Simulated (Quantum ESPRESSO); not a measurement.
# CdS (Greenockite): zone-centre phonons, part 4 of 4

Aim: the zone-centre modes of CdS (Greenockite).

Quantum ESPRESSO 7.5; DFT PBEsol, scalar-relativistic, plane waves, GBRV ultrasoft pseudopotentials.

So far. Step 5 (Zone-centre response): The acoustic modes at Γ come out as far as 9.1 cm⁻¹ from zero, where they should vanish, a small numerical error; the Born charges miss their sum rule by 0.11 e, too much: mesh or cutoff is short for the field response. Step 6 (Zone-centre analysis): The rule also moves an optical mode by 0.4 cm⁻¹.

The database entry behind the starting cell differs from later determinations by our own check (about 0.35 % long), so it need not match the best structure at ambient conditions.

## 8. A frozen mode

The atoms are moved along one mode, by 0.015 Å at most in any Cartesian component, and the restoring forces give its frequency without the response code: a check of the response kernel of this functional.

File frozen.in:

```
&control
   calculation = 'scf'
   prefix = 'x'
   outdir = './tmp'
   pseudo_dir = './pseudo'
   tprnfor = .true.
/
&system
   ibrav = 4
   celldm(1) = 7.80288979
   celldm(3) = 1.62651014
   nat = 4
   ntyp = 2
   ecutwfc = 40.0
   ecutrho = 240.0
   occupations = 'fixed'
   nbnd = 20
/
&electrons
   conv_thr = 1.0d-11
   mixing_beta = 0.7
   electron_maxstep = 100
/
ATOMIC_SPECIES
 Cd    112.4140  Cd.upf
 S      32.0600  S.upf
ATOMIC_POSITIONS crystal
 Cd     0.338650510   0.670861397  -0.000799608
 Cd     0.661349490   0.329138603   0.499200392
 S      0.328828334   0.663111581   0.375799608
 S      0.671171666   0.336888419   0.875799608
K_POINTS automatic
 6 6 4 0 0 0
```

The run is started by

```sh
OMP_NUM_THREADS=1 mpirun -n 4 pw.x -nk 4 -in frozen.in > frozen.out
```

Log:

```text
[banners, grids, parts of the stress and lines that vanish by symmetry left out]
[banner, memory and clock lines left out]
Program PWSCF v.7.5

     G-vector sticks info

     bravais-lattice index     =            4
     lattice parameter (alat)  =       7.8029  a.u.
     unit-cell volume          =     669.1968 (a.u.)^3
     number of atoms/cell      =            4
     number of atomic types    =            2
     number of electrons       =        36.00
     number of Kohn-Sham states=           20
     kinetic-energy cutoff     =      40.0000  Ry
     charge density cutoff     =     240.0000  Ry
     scf convergence threshold =      1.0E-11
     mixing beta               =       0.7000
     number of iterations used =            8  plain     mixing
     Exchange-correlation= SLA  PW   PSX  PSC
                           (   1   4  10   8   0   0   0)

     celldm(1)=   7.802890  celldm(2)=   0.000000  celldm(3)=   1.626510
     celldm(4)=   0.000000  celldm(5)=   0.000000  celldm(6)=   0.000000

     crystal axes: (cart. coord. in units of alat)
               a(1) = (   1.000000   0.000000   0.000000 )
               a(2) = (  -0.500000   0.866025   0.000000 )
               a(3) = (   0.000000   0.000000   1.626510 )

     reciprocal axes: (cart. coord. in units 2 pi/alat)
               b(1) = (  1.000000  0.577350 -0.000000 )
               b(2) = (  0.000000  1.154701  0.000000 )
               b(3) = (  0.000000 -0.000000  0.614813 )

     PseudoPot. # 1 for Cd read from file:
     ./pseudo/Cd.upf
     Pseudo is Ultrasoft + core correction, Zval = 12.0
     Using radial grid of  889 points,  6 beta functions with:
                l(1) =   0
                l(2) =   0
                l(3) =   1
                l(4) =   1
                l(5) =   2
                l(6) =   2
     Q(r) pseudized with  6 coefficients,  rinner =    1.000   1.000   1.000
                                                       1.000   1.000

     PseudoPot. # 2 for S  read from file:
     ./pseudo/S.upf
     Pseudo is Ultrasoft + core correction, Zval =  6.0
     Using radial grid of  907 points,  6 beta functions with:
                l(1) =   0
                l(2) =   0
                l(3) =   1
                l(4) =   1
                l(5) =   2
                l(6) =   2
     Q(r) pseudized with  8 coefficients,  rinner =    1.300   1.300   1.300
                                                       1.300   1.300

     atomic species   valence    mass     pseudopotential
     Cd               12.00   112.41400     Cd( 1.00)
     S                 6.00    32.06000     S ( 1.00)

      2 Sym. Ops. (no inversion) found ( 1 have fractional translation)

   Cartesian axes

     site n.     atom                  positions (alat units)
         1        Cd     tau(   1) = (   0.0032198   0.5809830  -0.0013006  )
         2        Cd     tau(   2) = (   0.4967802   0.2850424   0.8119545  )
         3        S      tau(   3) = (  -0.0027275   0.5742715   0.6112419  )
         4        S      tau(   4) = (   0.5027275   0.2917539   1.4244969  )

     number of k points=    60
                       cart. coord. in units 2pi/alat
        k(    1) = (   0.0000000   0.0000000   0.0000000), wk =   0.0138889
        k(    2) = (   0.0000000   0.0000000   0.1537033), wk =   0.0277778
        k(    3) = (   0.0000000   0.0000000  -0.3074066), wk =   0.0138889
        [... further k-points left out ...]

     Dense  grid:    42105 G-vectors     FFT dimensions: (  40,  40,  64)

     Smooth grid:    22887 G-vectors     FFT dimensions: (  32,  32,  54)

     Check: negative core charge=   -0.000002

     Initial potential from superposition of free atoms

     starting charge      34.9999, renormalised to      36.0000

     negative rho (up, down):  4.229E-02 0.000E+00
     Starting wfcs are   26 randomized atomic wfcs

     per-process dynamical memory:    60.0 Mb

     Self-consistent Calculation

     iteration #  1     ecut=    40.00 Ry     beta= 0.70
     Davidson diagonalization with overlap
     ethr =  1.00E-02,  avg # of iterations =  2.2

     Threshold (ethr) on eigenvalues was too large:
     Diagonalizing with lowered threshold

     Davidson diagonalization with overlap
     ethr =  5.59E-04,  avg # of iterations =  2.0

     negative rho (up, down):  4.076E-02 0.000E+00

     total energy              =    -277.07788215 Ry
     estimated scf accuracy    <       0.21141572 Ry

     iteration #  2     ecut=    40.00 Ry     beta= 0.70
     Davidson diagonalization with overlap
     ethr =  5.87E-04,  avg # of iterations =  2.0

     negative rho (up, down):  4.200E-02 0.000E+00

     total energy              =    -277.15287551 Ry
     estimated scf accuracy    <       0.11295573 Ry

     iteration #  3     ecut=    40.00 Ry     beta= 0.70
     Davidson diagonalization with overlap
     ethr =  3.14E-04,  avg # of iterations =  2.0

     negative rho (up, down):  4.246E-02 0.000E+00

     total energy              =    -277.17245925 Ry
     estimated scf accuracy    <       0.00165234 Ry

     iteration #  4     ecut=    40.00 Ry     beta= 0.70
     Davidson diagonalization with overlap
     ethr =  4.59E-06,  avg # of iterations =  6.4

     negative rho (up, down):  4.242E-02 0.000E+00

     total energy              =    -277.17338952 Ry
     estimated scf accuracy    <       0.00105237 Ry

     iteration #  5     ecut=    40.00 Ry     beta= 0.70
     Davidson diagonalization with overlap
     ethr =  2.92E-06,  avg # of iterations =  2.0

     negative rho (up, down):  4.246E-02 0.000E+00

     total energy              =    -277.17360814 Ry
     estimated scf accuracy    <       0.00001236 Ry

     iteration #  6     ecut=    40.00 Ry     beta= 0.70
     Davidson diagonalization with overlap
     ethr =  3.43E-08,  avg # of iterations =  8.0

     negative rho (up, down):  4.249E-02 0.000E+00

     total energy              =    -277.17363780 Ry
     estimated scf accuracy    <       0.00004240 Ry

     iteration #  7     ecut=    40.00 Ry     beta= 0.70
     Davidson diagonalization with overlap
     ethr =  3.43E-08,  avg # of iterations =  2.0

     negative rho (up, down):  4.251E-02 0.000E+00

     total energy              =    -277.17364276 Ry
     estimated scf accuracy    <       0.00000219 Ry

     iteration #  8     ecut=    40.00 Ry     beta= 0.70
     Davidson diagonalization with overlap
     ethr =  6.07E-09,  avg # of iterations =  3.3

     negative rho (up, down):  4.252E-02 0.000E+00

     total energy              =    -277.17364340 Ry
     estimated scf accuracy    <       0.00000002 Ry

     iteration #  9     ecut=    40.00 Ry     beta= 0.70
     Davidson diagonalization with overlap
     ethr =  6.00E-11,  avg # of iterations = 10.1

     negative rho (up, down):  4.252E-02 0.000E+00

     total energy              =    -277.17364349 Ry
     estimated scf accuracy    <          1.7E-09 Ry

     iteration # 10     ecut=    40.00 Ry     beta= 0.70
     Davidson diagonalization with overlap
     ethr =  4.60E-12,  avg # of iterations =  5.2

     negative rho (up, down):  4.252E-02 0.000E+00

     total energy              =    -277.17364349 Ry
     estimated scf accuracy    <          4.7E-09 Ry

     iteration # 11     ecut=    40.00 Ry     beta= 0.70
     Davidson diagonalization with overlap
     ethr =  4.60E-12,  avg # of iterations =  2.4

     negative rho (up, down):  4.252E-02 0.000E+00

     total energy              =    -277.17364349 Ry
     estimated scf accuracy    <          3.7E-11 Ry

     iteration # 12     ecut=    40.00 Ry     beta= 0.70
     Davidson diagonalization with overlap
     ethr =  1.02E-13,  avg # of iterations =  7.5

     negative rho (up, down):  4.252E-02 0.000E+00

     End of self-consistent calculation

          k = 0.0000 0.0000 0.0000 (  2863 PWs)   bands (ev):

    -6.8848  -6.4304  -2.1736  -2.1707  -2.1621  -2.0816  -2.0793  -1.7412
    -1.7365  -1.6462  -1.6405  -1.2994   1.0401   4.7397   4.7506   5.4823
     5.5284   5.5332   6.5853   8.1766

          k = 0.0000 0.0000 0.1537 (  2864 PWs)   bands (ev):

    -6.8173  -6.4950  -2.1606  -2.1540  -2.1300  -2.0970  -2.0959  -1.7237
    -1.7199  -1.6560  -1.6525  -1.5850   1.6794   4.4451   4.8487   4.8578
     5.4059   5.4102   7.5041   8.2518

     [... levels at further k-points left out ...]

     highest occupied, lowest unoccupied level (ev):     5.5332    6.5853

!    total energy              =    -277.17364349 Ry
     estimated scf accuracy    <          9.9E-12 Ry

     The total energy is the sum of the following terms:
     one-electron contribution =     -77.10836707 Ry
     hartree contribution      =      65.29851498 Ry
     xc contribution           =     -94.84786227 Ry
     ewald contribution        =    -170.51592914 Ry

     convergence has been achieved in  12 iterations

     negative rho (up, down):  4.252E-02 0.000E+00

     Forces acting on atoms (cartesian axes, Ry/au):

     atom    1 type  1   force =    -0.00035810   -0.00041055    0.00006545
     atom    2 type  1   force =     0.00035810    0.00041055    0.00006545
     atom    3 type  2   force =     0.00009331    0.00010026   -0.00006545
     atom    4 type  2   force =    -0.00009331   -0.00010026   -0.00006545

     Total force =     0.000805     Total SCF correction =     0.000001

     XML data file, charge density, pseudopotentials, collected wavefunctions
```

The job ended after 25 s (4 MPI ranks of Arm Neoverse V2, shared host).

This step gave:

| Property | Result |
| --- | --- |
| gap on the k-mesh | 1.052 eV |
| frequency from the forces | 41.3 cm⁻¹ |
| frequency from linear response | 41.3 cm⁻¹ |

The forces give 41.3 cm⁻¹ against 41.3 cm⁻¹ from linear response after the sum rule.

## 9. The LO-TO splitting (0 0 1)

A longitudinal polar mode sets up a macroscopic field that stiffens it; the term hangs on the direction from which q goes to zero.

File dynmat.in:

```
&input
   fildyn = 'g.dyn'
   asr = 'crystal'
   fileig = 'dynmat.eig'
   q(1) = 0.0
   q(2) = 0.0
   q(3) = 1.0
/
```

The run is started by

```sh
dynmat.x -in dynmat.in > dynmat.out
```

Log:

```text
[banner, memory and clock lines left out]
Program DYNMAT v.7.5

     Reading Dynamical Matrix from file g.dyn
     ...Force constants read
     ...epsilon and Z* read
     Acoustic Sum Rule: || Z*(ASR) - Z*(orig)|| =    7.851621E-02
     Acoustic Sum Rule: ||dyn(ASR) - dyn(orig)||=    8.986444E-04

     Polarizability (A^3 units)
     multiply by 0.319764 for Clausius-Mossotti correction
        50.831984   -0.000000    0.000000
        -0.000000   50.831984    0.000000
         0.000000    0.000000   49.420364

     IR activities are in (D/A)^2/amu units

# mode   [cm-1]    [THz]      IR
    1     -0.00   -0.0000    0.0000
    2     -0.00   -0.0000    0.0000
    3      0.00    0.0000    0.0000
    4     41.26    1.2370    0.0000
    5     41.26    1.2370    0.0000
    6    133.06    3.9891    0.0000
    7    236.78    7.0985    8.8546
    8    236.78    7.0985    8.8546
    9    249.79    7.4886    0.0000
   10    249.79    7.4886    0.0000
   11    283.74    8.5063    9.3783
   12    296.67    8.8940    0.0000

[end of the log left out, with the tail of the file of modes that dynmat.x writes under the same name]
```

Run time: 0.49 s. Hardware: 1 thread.

Read from the output:

| Item | Value |
| --- | --- |
| highest mode moved by the LO-TO term | 283.7 cm⁻¹ |

Zone-centre frequencies as printed; negative means imaginary. Modes:

```tsv
mode	frequency (cm⁻¹)
1	0
2	0
3	0
4	41.26
5	41.26
6	133.1
7	236.8
8	236.8
9	249.8
10	249.8
11	283.7
12	296.7
```

The field moves one mode, from 230 to 284 cm⁻¹; the others stay.

## 10. Results

```json
{
  "space group after relaxation": "P6_3mc",
  "volume per atom": "24.8 Å³",
  "gap on the k-mesh": "1.05 eV",
  "highest optical zone-centre mode (no LO-TO term)": "296.7 cm⁻¹",
  "lowest optical zone-centre mode": "41.3 cm⁻¹",
  "highest mode moved by the LO-TO term (probably not converged in the k mesh)": "283.7 cm⁻¹",
  "mean high-frequency dielectric constant (probably not converged in the k mesh)": "7.38",
  "largest Born charge in size (third of the trace) (probably not converged in the k mesh)": "2.23 e",
  "mean static dielectric constant (probably not converged in the k mesh)": "10.9",
  "imaginary optical modes at the zone centre (no q mesh in this session)": "none"
}
```

At the PBEsol level the optical modes of CdS (Greenockite) at the zone centre (no LO-TO term) run from 41 to 297 cm⁻¹. Along the directions run, the highest mode that the macroscopic field moves lies at 284 cm⁻¹. Lattice motion raises the mean dielectric constant from 7.382 to 10.92. The Born charges miss their sum rule by 0.11 e, a sign that the k mesh or the cutoff is short for the field response. ε∞, the Born charges and what follows from them are probably not converged in the k mesh. Of the 9 optical modes, 4 are Raman active alone, 2 are silent and 3 are both infrared and Raman active. These are harmonic frequencies at zero temperature: anharmonic shifts and linewidths and thermal expansion are left out.

[Host names and launcher messages were left out of these logs when they were recorded.]

[Logs are printed without paths, hosts, clocks, repeated set-up lines and the standing remarks that a program may print on its own settings, such as how far it seeks lower states.]

[Hosts, paths, dates, database ids (printed as entryN), source tags and the programs' standing remarks are cut or masked in the printed files.]
